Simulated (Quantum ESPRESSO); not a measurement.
## NiH2O2: parallel moments in the primitive cell

Does NiH2O2 keep a moment from a parallel start?

Calculated with Quantum ESPRESSO 7.5; LDA; plane waves with GBRV 1.5 LDA potentials, no spin-orbit coupling.

## (1) Set-up

It takes space group P1 (No. 1, triclinic). Conventional cell: a = 3.144 Å, b = 3.147 Å, c = 6.720 Å, α = 86.23°, β = 86.03°, γ = 60.04°. Nearest to Ni lie 6 O at 2.08 to 2.09 Å. Nearest to H lie 1 O at 0.97 Å. H has 1 O at 0.97 Å nearest. O has 1 H at 0.97 Å and 3 Ni at 2.08 to 2.09 Å nearest. O has 1 H at 0.97 Å and 3 Ni at 2.08 to 2.09 Å nearest. Farther neighbours and most contacts between anions are not listed.

The cell comes from Materials Project 2023-11-01, a database of computed structures, and need not be the stable phase.

## (2) Run 1 (ferro +)

The signs are those of the starting moments on the seeded atoms, the atoms that are given a moment.

The input, pw.in:

```
&CONTROL
  calculation = 'scf'
  prefix = 'pwscf'
  outdir = './tmp'
  pseudo_dir = './pseudo'
  disk_io = 'nowf'
  tprnfor = .true.
  tstress = .true.
/
&SYSTEM
  ibrav = 0
  nat = 5
  ntyp = 3
  ecutwfc = 40
  ecutrho = 280
  nbnd = 26
  occupations = 'smearing'
  smearing = 'fd'
  degauss = 0.00734986
  nspin = 2
  starting_magnetization(1) = 0.1111
  starting_magnetization(2) = 0
  starting_magnetization(3) = 0
/
&ELECTRONS
  conv_thr = 1d-08
  electron_maxstep = 150
  mixing_beta = 0.3
/
ATOMIC_SPECIES
Ni     58.6934 ni_lda_v1.4.uspp.F.UPF
H       1.0080 h_lda_v1.4.uspp.F.UPF
O      15.9990 o_lda_v1.2.uspp.F.UPF
CELL_PARAMETERS angstrom
   3.1440884611    0.0000000000    0.0000000000
   1.5716577583    2.7264415580    0.0000000000
   0.4656551260    0.2418365762    6.6999832008
ATOMIC_POSITIONS crystal
Ni      0.1120860000    0.8881685000    0.9999980000
H       0.7573970000    0.5244990000    0.2969675000
H       0.4717120000    0.2460020000    0.7029980000
O       0.7626510000    0.5423005000    0.1526020000
O       0.4596770000    0.2355080000    0.8474340000
K_POINTS automatic
6 6 6 0 0 0
```

Command:

```bash
OMP_NUM_THREADS=1 mpirun -n 2 pw.x -nk 2 -in pw.in > pw.out
```

The program printed:

```text
Program PWSCF v.7.5 starts

     K-points division:     npool     =       2
     Subspace diagonalization in iterative solution of the eigenvalue problem:

     G-vector sticks info
     --------------------
     sticks:   dense  smooth     PW     G-vecs:    dense   smooth      PW
     Sum         673     379    121                30657    13203    2469

     Using Slab Decomposition

     bravais-lattice index     =            0
     lattice parameter (alat)  =       5.9415  a.u.
     unit-cell volume          =     387.5799 (a.u.)^3
     number of atoms/cell      =            5
     number of atomic types    =            3
     number of electrons       =        32.00
     number of Kohn-Sham states=           26
     kinetic-energy cutoff     =      40.0000  Ry
     charge density cutoff     =     280.0000  Ry
     scf convergence threshold =      1.0E-08
     mixing beta               =       0.3000
     number of iterations used =            8  plain     mixing
     Exchange-correlation= SLA  PZ   NOGX NOGC
                           (   1   1   0   0   0   0   0)

     celldm(1)=   5.941466  celldm(2)=   0.000000  celldm(3)=   0.000000
     celldm(4)=   0.000000  celldm(5)=   0.000000  celldm(6)=   0.000000

     crystal axes: (cart. coord. in units of alat)
               a(1) = (   1.000000   0.000000   0.000000 )
               a(2) = (   0.499877   0.867164   0.000000 )
               a(3) = (   0.148105   0.076918   2.130978 )

     reciprocal axes: (cart. coord. in units 2 pi/alat)
               b(1) = (  1.000000 -0.576450 -0.048694 )
               b(2) = (  0.000000  1.153184 -0.041624 )
               b(3) = (  0.000000  0.000000  0.469268 )

     PseudoPot. # 1 for Ni read from file:
     ni_lda_v1.4.uspp.F.UPF
     Pseudo is Ultrasoft + core correction, Zval = 18.0
     Generated by new atomic code, or converted to UPF format
     Using radial grid of  865 points,  6 beta functions with:
                l(1) =   0
                l(2) =   0
                l(3) =   1
                l(4) =   1
                l(5) =   2
                l(6) =   2
     Q(r) pseudized with 10 coefficients,  rinner =    0.980   0.980   0.980
                                                       0.980   0.980

     PseudoPot. # 2 for H  read from file:
     h_lda_v1.4.uspp.F.UPF
     Pseudo is Ultrasoft, Zval =  1.0
     Generated by new atomic code, or converted to UPF format
     Using radial grid of  615 points,  2 beta functions with:
                l(1) =   0
                l(2) =   0
     Q(r) pseudized with  8 coefficients,  rinner =    0.700

     PseudoPot. # 3 for O  read from file:
     o_lda_v1.2.uspp.F.UPF
     Pseudo is Ultrasoft + core correction, Zval =  6.0
     Generated by new atomic code, or converted to UPF format
     Using radial grid of  737 points,  5 beta functions with:
                l(1) =   0
                l(2) =   0
                l(3) =   1
                l(4) =   1
                l(5) =   2
     Q(r) pseudized with  8 coefficients,  rinner =    0.900   0.900   0.900
                                                       0.900   0.900

     atomic species   valence    mass     pseudopotential
     Ni               18.00    58.69340     Ni( 1.00)
     H                 1.00     1.00800     H ( 1.00)
     O                 6.00    15.99900     O ( 1.00)

     Starting magnetic structure
     atomic species   magnetization
     Ni              0.111
     H               0.000
     O               0.000

     No symmetry found

   Cartesian axes

     site n.     atom                  positions (alat units)
         1        Ni     tau(   1) = (   0.7041657   0.8471058   2.1309737  )
         2        H      tau(   2) = (   1.0635644   0.4776690   0.6328312  )
         3        H      tau(   3) = (   0.6988003   0.2673973   1.4980732  )
         4        O      tau(   4) = (   1.0563357   0.4820015   0.3251915  )
         5        O      tau(   5) = (   0.7029112   0.2694070   1.8058632  )

     number of k points=   112  Fermi-Dirac smearing, width (Ry)=  0.0073

     Number of k-points >= 100: set verbosity='high' to print them.

     Dense  grid:    30657 G-vectors     FFT dimensions: (  32,  32,  72)

     Smooth grid:    13203 G-vectors     FFT dimensions: (  24,  24,  54)

     Check: negative core charge=   -0.000007
     Generating pointlists ...
     new r_m :   0.2730 (alat units)  1.6222 (a.u.) for type    1
     new r_m :   0.1269 (alat units)  0.7543 (a.u.) for type    2
     new r_m :   0.1269 (alat units)  0.7543 (a.u.) for type    3

     Initial potential from superposition of free atoms

     starting charge      30.0000, renormalised to      32.0000
     Starting wfcs are   23 randomized atomic wfcs +    3 random wfcs

     Self-consistent Calculation

     iteration #  1     ecut=    40.00 Ry     beta= 0.30
     Davidson diagonalization with overlap
     ethr =  1.00E-02,  avg # of iterations =  5.6

     total energy              =    -393.93023592 Ry
     estimated scf accuracy    <      41.30487217 Ry

     total magnetization       =     0.71 Bohr mag/cell
     absolute magnetization    =     0.78 Bohr mag/cell

     iteration #  2     ecut=    40.00 Ry     beta= 0.30
     Davidson diagonalization with overlap
     ethr =  1.00E-02,  avg # of iterations =  3.0

     total energy              =    -410.24764910 Ry
     estimated scf accuracy    <      24.10368912 Ry

     total magnetization       =     0.12 Bohr mag/cell
     absolute magnetization    =     0.14 Bohr mag/cell

     iteration #  3     ecut=    40.00 Ry     beta= 0.30
     Davidson diagonalization with overlap
     ethr =  1.00E-02,  avg # of iterations =  2.0

     total energy              =    -409.63246210 Ry
     estimated scf accuracy    <       6.44464750 Ry

     total magnetization       =     0.27 Bohr mag/cell
     absolute magnetization    =     0.30 Bohr mag/cell

     [... further iterations left out ...]

     iteration # 15     ecut=    40.00 Ry     beta= 0.30
     Davidson diagonalization with overlap
     ethr =  3.75E-08,  avg # of iterations =  1.7

     total energy              =    -410.02903501 Ry
     estimated scf accuracy    <       0.00000125 Ry

     total magnetization       =     2.00 Bohr mag/cell
     absolute magnetization    =     2.04 Bohr mag/cell

     iteration # 16     ecut=    40.00 Ry     beta= 0.30
     Davidson diagonalization with overlap
     ethr =  3.89E-09,  avg # of iterations =  1.0

     total energy              =    -410.02903498 Ry
     estimated scf accuracy    <       0.00000065 Ry

     total magnetization       =     2.00 Bohr mag/cell
     absolute magnetization    =     2.04 Bohr mag/cell

     iteration # 17     ecut=    40.00 Ry     beta= 0.30
     Davidson diagonalization with overlap
     ethr =  2.05E-09,  avg # of iterations =  1.2

     total energy              =    -410.02903513 Ry
     estimated scf accuracy    <       0.00000003 Ry

     total magnetization       =     2.00 Bohr mag/cell
     absolute magnetization    =     2.04 Bohr mag/cell

     iteration # 18     ecut=    40.00 Ry     beta= 0.30
     Davidson diagonalization with overlap
     ethr =  8.32E-11,  avg # of iterations =  1.3

     Magnetic moment per site  (integrated on atomic sphere of radius R)
     atom   1 (R=0.273)  charge= 15.6126  magn=  1.5599
     atom   2 (R=0.127)  charge=  0.3935  magn=  0.0013
     atom   3 (R=0.127)  charge=  0.3932  magn=  0.0013
     atom   4 (R=0.127)  charge=  1.9246  magn=  0.0857
     atom   5 (R=0.127)  charge=  1.9252  magn=  0.0857

     End of self-consistent calculation

     Number of k-points >= 100: set verbosity='high' to print the bands.

     the Fermi energy is     4.1100 ev

!    total energy              =    -410.02903515 Ry
     estimated scf accuracy    <          2.8E-09 Ry
     smearing contrib. (-TS)   =      -0.00074661 Ry
     internal energy E=F+TS    =    -410.02828854 Ry

     The total energy is F=E-TS. E is the sum of the following terms:
     one-electron contribution =    -533.84232254 Ry
     hartree contribution      =     276.47863176 Ry
     xc contribution           =     -50.68396836 Ry
     ewald contribution        =    -101.98062940 Ry

     total magnetization       =     2.00 Bohr mag/cell
     absolute magnetization    =     2.04 Bohr mag/cell

     convergence has been achieved in  18 iterations

     Forces acting on atoms (cartesian axes, Ry/au):

     atom    1 type  1   force =    -0.00067650    0.00084766    0.00002304
     atom    2 type  2   force =     0.00021430    0.00009281    0.03012424
     atom    3 type  2   force =    -0.00020086   -0.00014032   -0.02964712
     atom    4 type  3   force =    -0.00021598   -0.00057504   -0.06735754
     atom    5 type  3   force =     0.00087904   -0.00022512    0.06685738

     Total force =     0.103903     Total SCF correction =     0.000076

     Computing stress (Cartesian axis) and pressure

          total   stress  (Ry/bohr**3)                   (kbar)     P=      -73.74
  -0.00063523  -0.00000199  -0.00000479          -93.44       -0.29       -0.71
  -0.00000199  -0.00064381  -0.00000146           -0.29      -94.71       -0.22
  -0.00000479  -0.00000146  -0.00022487           -0.71       -0.22      -33.08

=------------------------------------------------------------------------------=
   JOB DONE.
=------------------------------------------------------------------------------=
```

Run time: 3.2 min. Hardware: 2 MPI ranks of AMD EPYC 7571, shared host; peak memory 0.42 GiB.

Spin moment in the atom's sphere by atom:

```tsv
atom	spin moment in the atom's sphere (μB)
Ni1	1.56
H2	0.00
H3	0.00
O4	0.09
O5	0.09
```

Numbers from this step:

- smearing term TS: 0.01016 eV
- pressure: -7.374 GPa
- magnetization: 1.999 μB
- absolute magnetization: 2.043 μB
- final state: ferromagnetic

Spin density in the ac plane at fractional y = 0.236, with atoms of H and O within 0.2 Å of it.

Values in e/Å³, 24 rows by 16 columns, each cell a mean:
```
 0.00  0.00  0.00  0.00  0.00  0.00  0.01  0.01  0.01  0.00  0.00  0.00  0.00  0.00  0.00 -0.01
 0.00  0.00  0.00  0.00  0.01  0.03  0.05  0.07  0.06  0.04  0.01  0.00  0.00  0.00  0.00 -0.01
 0.00  0.00  0.00  0.01  0.04  0.12  0.24  0.25  0.27  0.19  0.07  0.02  0.00  0.00  0.00  0.00
 0.00  0.00  0.00  0.01  0.05  0.16  0.33  0.34  0.37  0.29  0.12  0.04  0.01  0.00  0.00  0.00
 0.00  0.00  0.00  0.01  0.03  0.07  0.10  0.06  0.07  0.10  0.06  0.03  0.01  0.00  0.00  0.00
 0.00  0.00  0.00  0.01  0.01  0.02  0.02  0.01  0.01  0.02  0.02  0.01  0.01  0.00  0.00  0.00
 0.00  0.00  0.00  0.00  0.00  0.01  0.00  0.00  0.00  0.00  0.01  0.01  0.00  0.00  0.00  0.00
 0.00  0.00  0.00  0.00  0.00  0.00  0.00  0.00  0.00  0.00  0.00  0.00  0.00  0.00  0.00  0.00
 0.00  0.00  0.00  0.00  0.00  0.00  0.00  0.00  0.00  0.00  0.00  0.00  0.00  0.00  0.00  0.00
 0.00  0.00  0.00  0.00  0.00  0.00  0.00  0.00  0.00  0.00  0.00  0.00  0.00  0.00  0.00  0.00
 0.00  0.00  0.00  0.00  0.00  0.00  0.00  0.00  0.00  0.00  0.00  0.00  0.00  0.00  0.00  0.00
 0.00  0.00  0.00  0.00  0.00  0.00  0.00  0.00  0.00  0.00  0.00  0.00  0.00  0.00  0.00  0.00
 0.00  0.00  0.00  0.00  0.00  0.00  0.00  0.00  0.00  0.00  0.00  0.00  0.00  0.00  0.00  0.00
 0.00  0.00  0.00  0.00  0.00  0.00  0.00  0.00  0.00  0.00  0.00  0.00  0.00  0.00  0.00  0.00
 0.00  0.00  0.00  0.00  0.00  0.00  0.00  0.00  0.00  0.00  0.00  0.00  0.00  0.00  0.00  0.00
 0.00  0.00  0.00  0.00  0.00  0.00  0.00  0.00  0.00  0.00  0.00  0.00  0.00  0.00  0.00  0.00
 0.00  0.00  0.00  0.00  0.00  0.00  0.00  0.00  0.00  0.00  0.00  0.00  0.00  0.00  0.00  0.00
 0.00  0.00  0.00  0.00  0.00  0.00  0.00  0.00  0.00  0.00  0.00  0.00  0.00  0.01  0.01  0.01
 0.01  0.01  0.00  0.00  0.00  0.00  0.00  0.00  0.00  0.00  0.00  0.01  0.01  0.01  0.01  0.01
 0.01  0.01  0.00  0.00  0.00  0.00  0.00  0.00  0.00  0.00  0.00  0.00  0.01  0.01  0.01  0.01
 0.00  0.00  0.00  0.00  0.00  0.00  0.00  0.00  0.00  0.00  0.00  0.00  0.00  0.00  0.00  0.00
 0.00  0.00  0.00  0.00  0.00  0.00  0.00  0.00  0.00  0.00  0.00  0.00  0.00  0.00  0.00  0.01
 0.03  0.01  0.00  0.00  0.00  0.00  0.00  0.00  0.00  0.00  0.00  0.00  0.00  0.01  0.02  0.03
 0.02  0.01  0.00  0.00  0.00  0.00  0.00  0.00  0.00  0.00  0.00  0.00  0.00  0.01  0.02  0.02
```
Columns run along a (3.1 Å), rows up along c (6.7 Å). Atoms in or near the plane, at fractional coordinates: H at (0.47, 0.70), O at (0.46, 0.85).

Valence density in the ac plane at fractional y = 0.236, with atoms of H and O within 0.2 Å of it. It is the smooth field of the valence electrons, not physical close to the nuclei.

Values in e/Å³, 24 rows by 16 columns, each cell a mean:
```
0.4 0.3 0.3 0.3 0.4 0.5 0.7 0.8 0.7 0.6 0.4 0.3 0.3 0.3 0.3 0.4
0.3 0.3 0.3 0.4 0.7 1.3 2.1 2.5 2.3 1.6 0.9 0.5 0.3 0.2 0.3 0.3
0.2 0.2 0.3 0.6 1.3 3.0 5.4 6.2 6.1 4.3 2.1 0.9 0.4 0.2 0.2 0.2
0.1 0.2 0.3 0.6 1.4 3.3 6.2 6.9 7.0 5.5 2.6 1.1 0.5 0.2 0.1 0.1
0.1 0.1 0.2 0.4 0.9 1.9 3.7 4.9 4.9 3.5 1.8 0.8 0.4 0.2 0.1 0.1
0.0 0.1 0.1 0.2 0.5 1.0 1.9 2.7 2.8 1.9 1.0 0.5 0.2 0.1 0.1 0.0
0.0 0.0 0.1 0.1 0.2 0.5 1.0 1.8 1.9 1.1 0.6 0.3 0.1 0.1 0.0 0.0
0.0 0.0 0.0 0.1 0.1 0.3 0.5 1.0 1.1 0.7 0.3 0.2 0.1 0.0 0.0 0.0
0.0 0.0 0.0 0.0 0.0 0.1 0.1 0.2 0.2 0.2 0.1 0.1 0.0 0.0 0.0 0.0
0.0 0.0 0.0 0.0 0.0 0.0 0.1 0.1 0.1 0.1 0.0 0.0 0.0 0.0 0.0 0.0
0.0 0.0 0.0 0.0 0.0 0.0 0.0 0.0 0.0 0.0 0.0 0.0 0.0 0.0 0.0 0.0
0.0 0.0 0.0 0.0 0.0 0.0 0.0 0.0 0.0 0.0 0.0 0.0 0.0 0.0 0.0 0.0
0.0 0.0 0.0 0.0 0.0 0.0 0.0 0.0 0.0 0.0 0.0 0.0 0.0 0.0 0.0 0.0
0.0 0.0 0.0 0.0 0.0 0.0 0.0 0.0 0.0 0.0 0.0 0.0 0.0 0.0 0.0 0.0
0.0 0.0 0.0 0.0 0.0 0.0 0.0 0.0 0.0 0.0 0.0 0.0 0.0 0.0 0.0 0.0
0.1 0.0 0.0 0.0 0.0 0.0 0.0 0.0 0.0 0.0 0.0 0.0 0.1 0.1 0.1 0.1
0.1 0.1 0.1 0.0 0.0 0.0 0.0 0.0 0.0 0.0 0.0 0.1 0.1 0.1 0.2 0.1
0.2 0.1 0.1 0.1 0.0 0.0 0.0 0.0 0.0 0.0 0.1 0.1 0.2 0.2 0.2 0.2
0.4 0.3 0.2 0.1 0.1 0.0 0.0 0.0 0.0 0.1 0.1 0.2 0.3 0.4 0.4 0.4
0.5 0.4 0.2 0.1 0.1 0.0 0.0 0.0 0.0 0.1 0.1 0.2 0.3 0.5 0.6 0.6
0.6 0.4 0.3 0.2 0.1 0.1 0.0 0.0 0.1 0.1 0.1 0.2 0.4 0.5 0.7 0.7
0.5 0.4 0.2 0.2 0.1 0.1 0.1 0.1 0.1 0.1 0.1 0.2 0.3 0.4 0.5 0.6
0.4 0.3 0.2 0.2 0.1 0.1 0.1 0.1 0.1 0.1 0.1 0.2 0.2 0.3 0.4 0.4
0.4 0.3 0.2 0.2 0.2 0.2 0.2 0.2 0.2 0.2 0.2 0.2 0.2 0.3 0.4 0.5
```
Columns run along a (3.1 Å), rows up along c (6.7 Å). Atoms in or near the plane, at fractional coordinates: H at (0.47, 0.70), O at (0.46, 0.85).

(Part 1 of 2 ends here.)

[Logs and program files are shortened in this print: banners, set-up blocks, solver, clock and traceback lines can be left out without a mark of their own.]

[Logs are printed without paths, hosts, clocks, repeated set-up lines and the standing remarks that a program may print on its own settings, such as how far it seeks lower states.]

[Hosts, paths, dates, database ids (printed as entryN), source tags and the programs' standing remarks are cut or masked in the printed files.]

[Where a cell is said to come from a database of computed structures, the database is the Materials Project.]
